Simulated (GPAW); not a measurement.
# Cl K edge and coordination

What changes at the Cl K edge between sites of different coordination?

Each spectrum comes from a core-hole supercell calculation (GPAW, LDA, full core hole (charged cell), supercells with 6.7 to 7.6 Å between holes, Gaussian full width 0.9 eV up to 4 eV, rising linearly to 3.5 eV at 25 eV). Logs are left out.

### Step 1. The absorbers

| crystal | absorber's surroundings | own zero (eV) | rising edge (eV) | first and strongest maxima up to 24 eV above its own zero, eV (height) |
| --- | --- | --- | --- | --- |
| KCaCl3 (Cm) | 1 Ca at 2.70 Å and 1 Ca at 2.71 Å (linear, site symmetry 1) | 2808.8 | 2809.9 | 2.0 eV (1.49), 3.8 eV (2.07), 9.9 eV (0.98) and 14.7 eV (1.54) |
| CaCl2 (Fm-3m) | 4 Ca at 2.91 Å (tetrahedral, site symmetry -43m) | 2809.6 | 2810.4 | 1.8 eV (2.62), 3.5 eV (1.51), 7.8 eV (1.27) and 18.3 eV (1.27) |

The rising edge is the photon energy at which the scaled intensity first reaches 0.6 (total-energy differences plus the lowest empty eigenvalue of the charged cell, less 17.8 eV, the free-atom term for the hole's spin); it carries a common error. In the free atom LDA prices this hole about 10 eV below PBE, which is itself good to a few eV.

### Step 2. The spectra

Energy from 2808.8 eV, the lowest zero; each curve has a mean of 1 over its first 20 eV:

| E (eV) | KCaCl3 | CaCl2 |
| --- | --- | --- |
| -2.00 | 0.00 | 0.00 |
| -1.25 | 0.00 | 0.00 |
| -0.50 | 0.00 | 0.00 |
| 0.25 | 0.05 | 0.01 |
| 1.00 | 0.50 | 0.24 |
| 1.75 | 1.39 | 0.83 |
| 2.50 | 1.05 | 2.57 |
| 3.25 | 1.59 | 1.18 |
| 4.00 | 2.01 | 1.35 |
| 4.75 | 1.63 | 1.04 |
| 5.50 | 1.06 | 0.61 |
| 6.25 | 0.82 | 1.08 |
| 7.00 | 0.53 | 0.93 |
| 7.75 | 0.41 | 1.03 |
| 8.50 | 0.56 | 1.26 |
| 9.25 | 0.86 | 1.06 |
| 10.00 | 0.98 | 0.79 |
| 10.75 | 0.82 | 0.75 |
| 11.50 | 0.70 | 0.67 |
| 12.25 | 0.71 | 0.57 |
| 13.00 | 0.94 | 0.58 |
| 13.75 | 1.32 | 0.72 |
| 14.50 | 1.53 | 0.81 |
| 15.25 | 1.48 | 0.83 |
| 16.00 | 1.29 | 0.90 |
| 16.75 | 1.07 | 1.03 |
| 17.50 | 0.89 | 1.14 |
| 18.25 | 0.82 | 1.22 |
| 19.00 | 0.83 | 1.27 |
| 19.75 | 0.90 | 1.23 |
| 20.50 | 0.95 | 1.10 |
| 21.25 | 0.94 | 0.98 |
| 22.00 | 0.91 | 0.94 |
| 22.75 | 0.92 | 0.96 |
| 23.50 | 0.99 | 0.97 |
| 24.25 | 1.10 | 0.94 |
| 25.00 | 1.24 | 0.88 |
| 25.75 | 1.36 | 0.80 |
| 26.50 | 1.42 | 0.74 |
| 27.25 | 1.38 | 0.73 |
| 28.00 | 1.25 | 0.75 |
| 28.75 | 1.10 | 0.79 |

### Step 3. Reading

After the best relative shift (up to 4 eV allowed) the shapes differ by 42 % r.m.s. (of the curve's own r.m.s. level). Between 0 and 20 eV on the axis shown, they part most near 2.6 eV, where CaCl2 (Fm-3m) is higher by 1.6. The rising edges span 0.5 eV, lowest for KCaCl3 (Cm). A K edge sees empty p states on the absorber.

 Lifetime broadening is put in by hand, and intensities beyond about 20 eV depend on it. Meshes are coarse enough for small ripples in KCaCl3 (Cm) and CaCl2 (Fm-3m). KCaCl3 (Cm) has several inequivalent sites of the absorber; only the listed one is shown, while a measurement adds them all. The structures are entries of the Materials Project (computed), used as given.

Measured cost of this study's runs, whether or not they are used above (GPAW, LDA, cutoff 430 eV), on shared hosts:

| run | formula | atoms | k-mesh | spectrum's k-mesh | empty bands | core hole | hardware | wall time |
| --- | --- | --- | --- | --- | --- | --- | --- | --- |
| SCF | CaCl2 | 3 | 7×7×7 | – | – | – | 4 MPI ranks of Intel Xeon Platinum 8488C (Sapphire Rapids) | 5.3 s |
| SCF | CaCl2 | 12 | 3×3×3 | – | – | – | 4 MPI ranks of Intel Xeon Platinum 8488C (Sapphire Rapids) | 14 s |
| core-level spectrum | CaCl2 | 12 | 3×3×3 | 4×4×4 | 182 | FCH | 4 MPI ranks of Intel Xeon Platinum 8488C (Sapphire Rapids) | 91 s |
| SCF | KCaCl3 | 5 | 4×4×4 | – | – | – | 4 MPI ranks of Arm Neoverse V2 | 13 s |
| SCF | KCaCl3 | 10 | 2×2×2 | – | – | – | 4 MPI ranks of Arm Neoverse V2 | 16 s |
| core-level spectrum | KCaCl3 | 10 | 2×2×2 | 3×3×3 | 190 | FCH | 4 MPI ranks of Arm Neoverse V2 | 3.5 min |
| SCF | KCaCl3 | 5 | 2×2×2 | – | – | – | 4 MPI ranks of Arm Neoverse V2 | 4.9 s |

[Hosts, paths, dates, database ids (printed as entryN), source tags and the programs' standing remarks are cut or masked in the printed files.]
